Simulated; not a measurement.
# AlN (F-43m): V_Al, q = −2, part 2 of 2

How does the lattice of AlN (F-43m) respond to V_Al at charge −2, and which states lie at the filling edge? The model is a cell of 54 host atoms with 1 Al taken out.

Plane-wave PAW DFT, r2SCAN; relaxation and single points of a defect supercell at fixed charge in a uniform background.

So far: The starting structure; Relaxing the atoms, r2SCAN.

## 3. Levels and charges at this geometry

Level of this step: plane-wave PAW DFT, r2SCAN; single point of a charged defect supercell on the structure relaxed with r2SCAN; PAW set soft_1.

The relaxed structure is kept and the sampling changed to a 2×2×2 shifted mesh. This run also reports how far each state near the gap is spread, and the spin density at the nuclei.

The sampling is now a 2×2×2 shifted mesh.

File qm2_M1.point/input.yaml:

```yaml
crystal:
  checkpoint: "../qm2_M1.relax.run"
  host: checkpoint
total_charge: -2
basis:
  ecutwfc: 500
  xc_grid: 2
hamiltonian:
  xc: r2scan
  pseudopotentials: { kind: paw, paw: { folder: soft_1 } }
kpoints:
  mp_grid: { grid: [2, 2, 2], shift: [0.5, 0.5, 0.5] }
magnetization:
  spin_polarized: true
  initial_magnetization: 1
  spin_locking: { lock_magnetization: hard }
scf:
  occupations: { method: fermi_dirac, width: 0.01 }
  max_iter: 80
output:
  forces: true
  eigenvalues: true
  charged_corrections:
    epsilon: 4.64
    static_epsilon: 8.51
    defect_position: [0.333333, 0.666667, 0.666667]
  eigenstates: { localisation: true }
  populations: true
  efg: {}
  band_densities: [{ bands: [v1, v1] }, { bands: [c1, c1] }]
  write_density: true
  write_potential: true
  volumetric_format: npy
checkpoint:
  read: "../qm2_M1.relax.run"
  write: "../qm2_M1.point.run"
  compress: false
  write_wavefunctions: false
  write_every: 100000
```

Launch:

```sh
dft run input.yaml --threads 8 --pin off --max-ram 15073MiB --backend cpu --events-out ev --progress --plain --runs-dir out
```

Numbers of over 12 decimals in the logs are rounded to 6 here.

The program printed:

```text
[...]
crystal.checkpoint: the structure is that of <dir>, a `relax` run, at its step 11: its result, under r2scan at a charge of -2 e; 53 atoms read, 0 with a starting moment; crystal.structure_sha256 for this input is
[...]
Crystal: 53 atoms, lattice volume = 588.824 Å³
Basis set: ecut = 500 eV, 15065 PW (Γ), exchange–correlation on 144×144×144 points (8 copies of the dense FFT grid, shifted against one another)
Bands: 161, of which v1, the nominal top of the filled ones, is band 108 counted from 1 (107 counted from 0)
Symmetry: 1 space group operations
[...]
k-points: 4 of 8 (time reversal used)
[...]
Stability of the state it starts from, as read at its close in the collinear treatment: not read, because the mixer in use, unlike msr1, does not test its closes by its own steps (another_mixer); its run was given moments
Starting moments: Σ|m| = 1 μB on 53 of 53 sites; this step starts from the density that it was given
[...]
SCF iter  16: F=-24502.771536 eV  HF=-24502.771536 eV  |F-HF|=5.13e-9  |Δ(HF+E_count)|=   2.26e-8  Δρ=1.53e-6 (↑1.08e-6 ↓1.53e-6)  dr2=2.26e-8  dr2_τ=3.23e-10  dr2_m=1.15e-9  M=1.000 μB ∫|m|=1.160 μB  ethr=3.12e-11  ⟨swp⟩=7.0  Hψ=6006  notcnv=0
SCF 1 converged in 16 iterations: F = -24502.771536 eV  dr2 = 2.26e-8
[...]
this state was not tested for a lower state beside it, because the mixer in use, unlike msr1, does not test its closes by its own steps (another_mixer; see scf.mixing.algorithm and scf.lower_state_search)
SCF converged after 16 iterations
Magnetization: 1.0000 μB (108.0000 up, 107.0000 down)
Absolute magnetization: 1.1619 μB (∫|ρ↑−ρ↓|, with the PAW one-centre terms)
[...]
Per-site moments (μB) at R_I (Å): [(1.0306477356468131e-5, 0.790169), (1.0534220420459465e-5, 0.793446), (9.00686384489869e-6, 0.789943), [... 50 left out ...]
Free energy (F): -24502.771536 eV
[...]
Internal energy: -24502.769161 eV  (E = F + TS)
E sigma→0 (E₀):  -24502.770349 eV
Entropy (-TS):   -0.002375 eV (-0.045 meV/atom)
Fermi energy:    7.580645 (↑ 8.785269, ↓ 7.580645) eV
[...]
--- Forces (eV/Å), atoms counted from 1 ---
  atom   1  Al     0.02819514     0.02347112     0.02459459
  atom   2  N     -0.05623121    -0.02839144    -0.02915731
  [... 15 atoms left out ...]
  atom  18  N     -0.06614302     0.04136784     0.03833819
  [... 2 atoms left out ...]
  atom  21  Al     0.07550300     0.00536400    -0.00459075
  [... 1 atom left out ...]
  atom  23  Al     0.14653795    -0.18673967     0.10948674
  [... 6 atoms left out ...]
  atom  30  N      0.03510793    -0.07577093     0.06577537
  atom  31  Al     0.15106907     0.11162213    -0.18480499
  [... 2 atoms left out ...]
  atom  34  N      0.03730592     0.06491946    -0.08255337
  atom  35  N     -0.12524381    -0.10687061    -0.10505972
  [... 10 atoms left out ...]
  atom  46  Al    -0.05743642     0.06809201    -0.02353855
  [... 3 atoms left out ...]
  atom  50  Al    -0.04885496    -0.02852036     0.08292297
  [... 1 atom left out ...]
  atom  52  Al    -0.16238370     0.14275122     0.14483544
  [... 1 atom left out ...]
  max |Σ_I F_I| component: 1.15e-2 eV/Å
--- PAW observables at the nuclei: V_zz in 10²¹ V/m², potentials from the cell's mean, atoms counted from 1 ---
  [... 34 lines on atoms farther from the defect left out ...]
  atom  18  N  V_zz =    +6.040972   η = 0.0007   by run symmetry: allowed
            electrostatic potential = -515.422080 V   contact ρ = 1413.245219 e/Å³   contact ρ_s (e/Å³): all electrons +0.642666, valence +1.281197
  [... 4 lines on atoms farther from the defect left out ...]
  atom  21  Al V_zz =    -2.360185   η = 0.3719   by run symmetry: allowed
[...]
atom  23  Al V_zz =    -2.566965   η = 0.2929   by run symmetry: allowed
[...]
atom  30  N  V_zz =    -1.314120   η = 0.2552   by run symmetry: allowed
[...]
atom  31  Al V_zz =    -2.569944   η = 0.2892   by run symmetry: allowed
[...]
atom  34  N  V_zz =    -1.301100   η = 0.2578   by run symmetry: allowed
[...]
atom  35  N  V_zz =    -1.486385   η = 0.1582   by run symmetry: allowed
[...]
atom  46  Al V_zz =    -2.575457   η = 0.0499   by run symmetry: allowed
[...]
atom  50  Al V_zz =    -2.578613   η = 0.0609   by run symmetry: allowed
[...]
atom  52  Al V_zz =    -2.749601   η = 0.0147   by run symmetry: allowed
[...]
--- Charged-cell corrections in eV (Makov–Payne, q = -2.000 e, ε = 4.640 of the electrons, 8.510 with the ions) ---
[...]
E_corr1          = +2.138824  (monopole, q²α_M/2εL)
  F Makov-Payne    = n/a  (the rows are of the electrons' constant alone; dft place-levels tells what screens the charge)
[...]
--- Band table (eV; the first three rows and the last of 8) ---
[...]
[... further k-points left out ...]
--- Löwdin populations: 53 sites ---
  site symbol       q [e]    m [muB]
     0     Al      1.9252     0.0002
     1      N      6.0423     0.0000
  [... 15 atoms left out ...]
    17      N      5.8449     0.6378
  [... 2 atoms left out ...]
    20     Al      1.9268    -0.0042
  [... 1 atom left out ...]
    22     Al      1.9254    -0.0034
  [... 6 atoms left out ...]
    29      N      6.0613     0.1121
    30     Al      1.9254    -0.0034
  [... 2 atoms left out ...]
    33      N      6.0609     0.1135
    34      N      6.0738     0.0880
  [... 10 atoms left out ...]
    45     Al      1.9300    -0.0050
  [... 3 atoms left out ...]
    49     Al      1.9300    -0.0051
  [... 1 atom left out ...]
    51     Al      1.9273    -0.0035
  [... 1 atom left out ...]
  spilling = 0.008391 (of n_electrons = 215.000000)
--- Band densities, each state counted as filled ---
  window                                       electrons  max residual (eV)  cut levels
  bands: [v1, v1]                    1.000000 + 1.000000             2.3e-4           0
  bands: [c1, c1]                    1.000000 + 1.000000             1.2e-4           0
```

Elapsed: 81 s, on 8 threads of AMD EPYC 7R43, shared host; peak memory 4.6 GiB.

Reading the cycles: dr2 is the Hartree energy of the density residual (eV), the measure of convergence; HF is the Harris–Foulkes estimate of the energy, which meets the free energy F at convergence.

Under r2SCAN at a 2×2×2 shifted mesh the largest force component on this structure is 0.21 eV/Å, so it isn't at rest in these settings.

States next to the filling edge at the first k-point, on the run's own zero (eigenstates.tsv). The participation number counts the atoms that a state is spread over, of 53; bands count from 0.

```csv
spin,band,energy (eV),occupation,participation,largest share on,share
down,101,5.718,1.00,15.7,N30,0.14
down,102,5.785,1.00,21.9,N35,0.14
down,103,5.803,1.00,17.0,N35,0.16
down,104,5.929,1.00,7.6,N30,0.19
down,105,7.282,1.00,3.3,N35,0.53
down,106,7.565,0.83,3.7,N34,0.36
down,107,7.836,0.00,2.9,N18,0.57
down,108,10.825,0.00,47.8,N10,0.04
down,109,10.965,0.00,45.3,Al3,0.04
down,110,11.014,0.00,46.7,Al1,0.03
down,111,11.034,0.00,46.9,Al27,0.03
up,102,5.669,1.00,18.9,N30,0.12
up,103,5.750,1.00,24.3,N35,0.12
up,104,5.776,1.00,17.1,N35,0.16
up,105,6.511,1.00,7.7,N18,0.22
up,106,7.066,1.00,4.0,N35,0.45
up,107,7.278,1.00,3.8,N30,0.36
up,108,10.813,0.00,48.3,N10,0.04
up,109,10.951,0.00,45.5,Al3,0.03
up,110,11.013,0.00,46.7,Al1,0.03
up,111,11.026,0.00,46.9,Al44,0.03
up,112,11.726,0.00,42.6,Al19,0.04
```

Valence electrons by atom (Löwdin), nearest atoms first, with the excess over far atoms of the same element, which can also hold differences between inequivalent host sites (the log counts sites from 0):

```csv
atom,distance from the centre (Å),electrons,excess
N34,2.13,6.061,0.015
N30,2.13,6.061,0.016
N35,2.14,6.074,0.028
N18,2.20,5.845,-0.201
Al52,3.09,1.927,0.001
Al50,3.09,1.930,0.003
Al46,3.09,1.930,0.003
Al23,3.10,1.925,-0.001
```

The largest moments in the atoms' spheres: N18 0.43, N34 0.08, N30 0.08, N35 0.06, N49 0.04, N41 0.04 μB.

Isotropic hyperfine couplings from the contact spin densities (Fermi contact term with core polarisation, no dipolar part), the largest:

```csv
atom,isotope,distance from the centre (Å),contact spin density (e/Å³),A (MHz)
N18,14N,2.20,0.643,30.8
Al13,27Al,3.15,-0.158,-27.2
Al5,27Al,3.15,-0.158,-27.2
Al17,27Al,3.16,-0.148,-25.6
Al50,27Al,3.09,-0.0363,-6.3
Al46,27Al,3.09,-0.0358,-6.2
N34,14N,2.13,0.106,5.1
N30,14N,2.13,0.105,5.0
Al21,27Al,3.11,-0.0285,-4.9
Al33,27Al,3.11,-0.0283,-4.9
```

Spin density in the ac plane at fractional y = 0.667, through the centre, with atoms of Al within 0.45 Å of it.

Values in units of 1e-2 e/Å³, 13 rows by 16 columns, each cell a mean:
```
-0.2 -0.1  0.0  0.0  0.0  0.0  0.0  0.0  0.0  0.0  0.0  0.0  0.0 -0.1 -0.2 -0.1
-0.4  0.3  0.8  0.1  0.0  0.1  0.1  0.0  0.1  0.0  0.0  0.0  0.0 -0.1  0.0  0.5
-0.3  4.0  6.4  1.2  0.0  0.2  0.9  0.4  0.1  0.0  0.1  0.4  0.2  0.4 -0.2  0.2
-0.5  1.3  5.9  2.4  0.2  0.0  0.4  0.7  0.1  0.0  0.0  0.3  0.1  0.3  0.2 -0.1
 0.0  0.0  0.7  0.7  0.1 -0.1  0.0  0.1  0.1  0.0  0.0  0.0  0.0  0.0  0.1  0.0
 0.0  0.0  0.0  0.0 -0.1  0.1  0.3  0.2  0.0  0.0  0.0  0.0  0.0  0.0  0.0  0.0
 0.0  0.0  0.0  0.0  0.0  0.3  1.2  1.0  0.2  0.0  0.0  0.0  0.0  0.0  0.0  0.0
 0.0  0.0  0.0  0.0  0.0  0.0  0.3  0.4  0.0 -0.1  0.0  0.0  0.0  0.0  0.0  0.0
 0.0  0.0  0.0  0.0  0.0  0.0  0.0  0.1  0.2  0.0  0.0  0.0  0.0  0.0  0.0  0.0
 0.0  0.0  0.0  0.0  0.0  0.0  0.0  0.0  0.0 -0.1  0.0  0.2  0.0  0.0  0.0  0.0
 0.0  0.0  0.0  0.0  0.0  0.0  0.1  0.1  0.0 -0.1  0.1  0.5  0.2  0.0  0.0  0.0
 0.0  0.0  0.0  0.0  0.0  0.0  0.0  0.0  0.0  0.0  0.0  0.1  0.1  0.4  0.2  0.0
 0.0  0.0  0.0  0.0  0.0  0.0  0.0  0.1  0.0  0.0  0.0  0.0  0.1  0.4  0.2  0.0
```
Columns run along a (9.4 Å), rows up along c (9.4 Å). Atoms in or near the plane, at fractional coordinates: Al at (0.00, 0.00), Al at (0.00, 0.33), Al at (0.00, 0.67), Al at (0.34, 0.99), Al at (0.34, 0.33), Al at (0.67, 0.00), Al at (0.66, 0.34), Al at (0.66, 0.67).

Valence density in the ac plane at fractional y = 0.667, through the centre, with atoms of Al within 0.45 Å of it. It is the smooth field of the valence electrons, not physical close to the nuclei.

Ten even steps from '_' (0.0 e/Å³) to '@' (1.3 e/Å³), each cell a mean:
```
______........________..........________..........__
......__________..........________........______....
----::..________..::----::..____....----::..______..
==++==::__________::==**==::..__..::==**++::..____..
==**##==..________..==####==::....::==%%@@**--......
::++**==::__________::==##**--......--**@@%%++::....
..::----..____________..--==--..____..--++**++--..__
____......______________....::..______..::::::::..__
________________________________________..........__
......____________________________........________..
::----..__________________________..----::..______..
::++**==::________..::::..________::==**++::..____..
::**@@%%==::..__..::==++==::..__..::==%%@@**--..__..
::==%%@@##--..__..::==####++::..__..--**@@%%++::....
__::==**++==::____..--++##**--..____..--++**++--..__
____::::::::..______..--====--..______..::::::::..__
______........________..........________..........__
......__________..........______..........________..
::----..________..::--::..______....----::..______..
::++**==::______..--++++--..______::==**++::..____..
::**@@%%==::..__..--##@@##--..__..::==%%@@**--..__..
::==%%@@##--..__..::++@@@@**--..__..--**@@%%++::....
__::==**++==::____..--++**++--..____..==++**++--..__
____::::::::..______..::::::::..______..::::::::..__
```
Columns run along a (9.4 Å), rows up along c (9.4 Å). Atoms in or near the plane, at fractional coordinates: Al at (0.00, 0.00), Al at (0.00, 0.33), Al at (0.00, 0.67), Al at (0.34, 0.99), Al at (0.34, 0.33), Al at (0.67, 0.00), Al at (0.66, 0.34), Al at (0.66, 0.67).

Electrostatic potential energy in the ac plane at fractional y = 0.667, through the centre, with atoms of Al within 0.45 Å of it. With pseudopotentials it is smooth inside the atoms' cores, unlike the true potential.

Values in eV, 13 rows by 16 columns, each cell a mean:
```
 3 -7  5  8 -2  4 -1  0  8  1 -1  1 -4  8  6 -3
 3  2  8 11 10  5  1  5  9  9  5  1  3  8  9  8
 6  4 10 13 13 13 10  3  7  2  3  6 -3  6  4  3
-1  3 10 13 14 15 14 11  5 -5  3 -2  3  5 -4  0
10 -5  7 12 14 15 15 14 10 -2  6  2 -2  8  2  0
-3 -3  6 10 12 14 15 14 12  8  1 -3  1  8  8  3
 7  1  6  8  7 10 12 11 10  6  7  6  1  8  6  6
-2  1  1  2 -6 -2  3  3  5 -5 -2  0 -1  3 -3 -4
10 -4  7  5 -3 13 -1  4  7 -3 12  2  1  8 -1  4
-2 -6  5  9  3 -2 -5  1  9  6 -2 -4 -2  8  7 -1
 6  3  7  9  8  8  4  6  9  8  8  6  4  8  8  7
 1 -1  0  4 -3  1  2 -4  5 -3 -2  4 -4  3  0 -4
 5 -2  7  3 -3  7 -2  5  6 -5  9 -1  3  7 -3  5
```
Columns run along a (9.4 Å; values clipped at the 3rd and 97th percentile), rows up along c (9.4 Å). Atoms in or near the plane, at fractional coordinates: Al at (0.00, 0.00), Al at (0.00, 0.33), Al at (0.00, 0.67), Al at (0.34, 0.99), Al at (0.34, 0.33), Al at (0.67, 0.00), Al at (0.66, 0.34), Al at (0.66, 0.67).

From the caveats of place-levels on the r2SCAN run of this state at a 2×2×2 shifted mesh, each cut to its opening words:

- charge −2 (1 μB): it parts from the run at its places by a charge that spreads by about 1.5 Å along one vector (1.3 Å or more is wide), by its potential at epsilon 4.64, taken [...]
- charge −2 (1 μB): its alignment with the host at atomic sites is doubtful: the mean over the far sites moves by +0.2976 eV from their farther parts to their nearer, more than [...]
- charge −2 (1 μB): the host's ions (past the first shell or, of a walk that freed a part, those that it held) aren't shown at rest: they stand up to 0.060 Å off their sites, 0.48 [...]
- charge −2 (1 μB): flagged: stability check not made

## 4. What came out

```json
{"charge": "−2", "total moment": "1.00 μB, locked in the input", "energy gained in the first finished relaxation of this state as set up": "2.61 eV, from the randomly displaced start", "largest displacement from the ideal sites": "0.28 Å", "atoms nearest to the centre": "N 2.13, N 2.13, N 2.14, N 2.20, Al 3.09, Al 3.09, Al 3.09, Al 3.10, Al 3.10, Al 3.11, Al 3.11, Al 3.11, Al 3.11, Al 3.15 Å", "correction by place-levels, image charge and alignment (r2SCAN)": "1.76 eV", "states at the filling edge": "filled in part", "largest moment in an atom's sphere": "0.43 μB on N18"}
```

**Reading.** At charge −2 the cell relaxes by 2.61 eV from its start (a figure that depends in part on that start) in its first finished relaxation; after the last one (r2SCAN) atoms stand up to 0.28 Å from the ideal sites. place-levels (r2SCAN) holds charge −2 at 1 μB (lowest) and 3 μB (2.88 eV over the lowest), and puts (−1/−2) at 2.38 eV and (−2/−3) at 2.93 eV above the valence top, with a gap of 3.88 eV. The energy fell by 2.607 eV from the randomly displaced start; against the sites as typed, N18 ends farthest off, by 0.28 Å. Against a neutral run at the same places, place-levels reads the difference in charge as wide (1.51 Å where it is widest against the cell, wide from 1.33 Å); the carrier so read can be that of either run. Under r2SCAN at a 2×2×2 shifted mesh, some levels at the filling edge are filled in part, under a smearing of 0.01 eV. Keep in mind: r2SCAN makes the gap too small and tends to spread out bound carriers; force components of up to 0.21 eV/Å remain in a run at the final settings.

[Logs are printed without paths, hosts, clocks, repeated set-up lines and the standing remarks that a program may print on its own settings, such as how far it seeks lower states.]

[Hosts, paths, dates, database ids (printed as entryN), source tags and the programs' standing remarks are cut or masked in the printed files.]

[A defect's name tells the site on which it was built; relaxed atoms can leave that site.]

[For some hosts the program warned that the k-mesh of the response run may be too coarse for force constants and the static dielectric constant; such warnings are not shown here.]
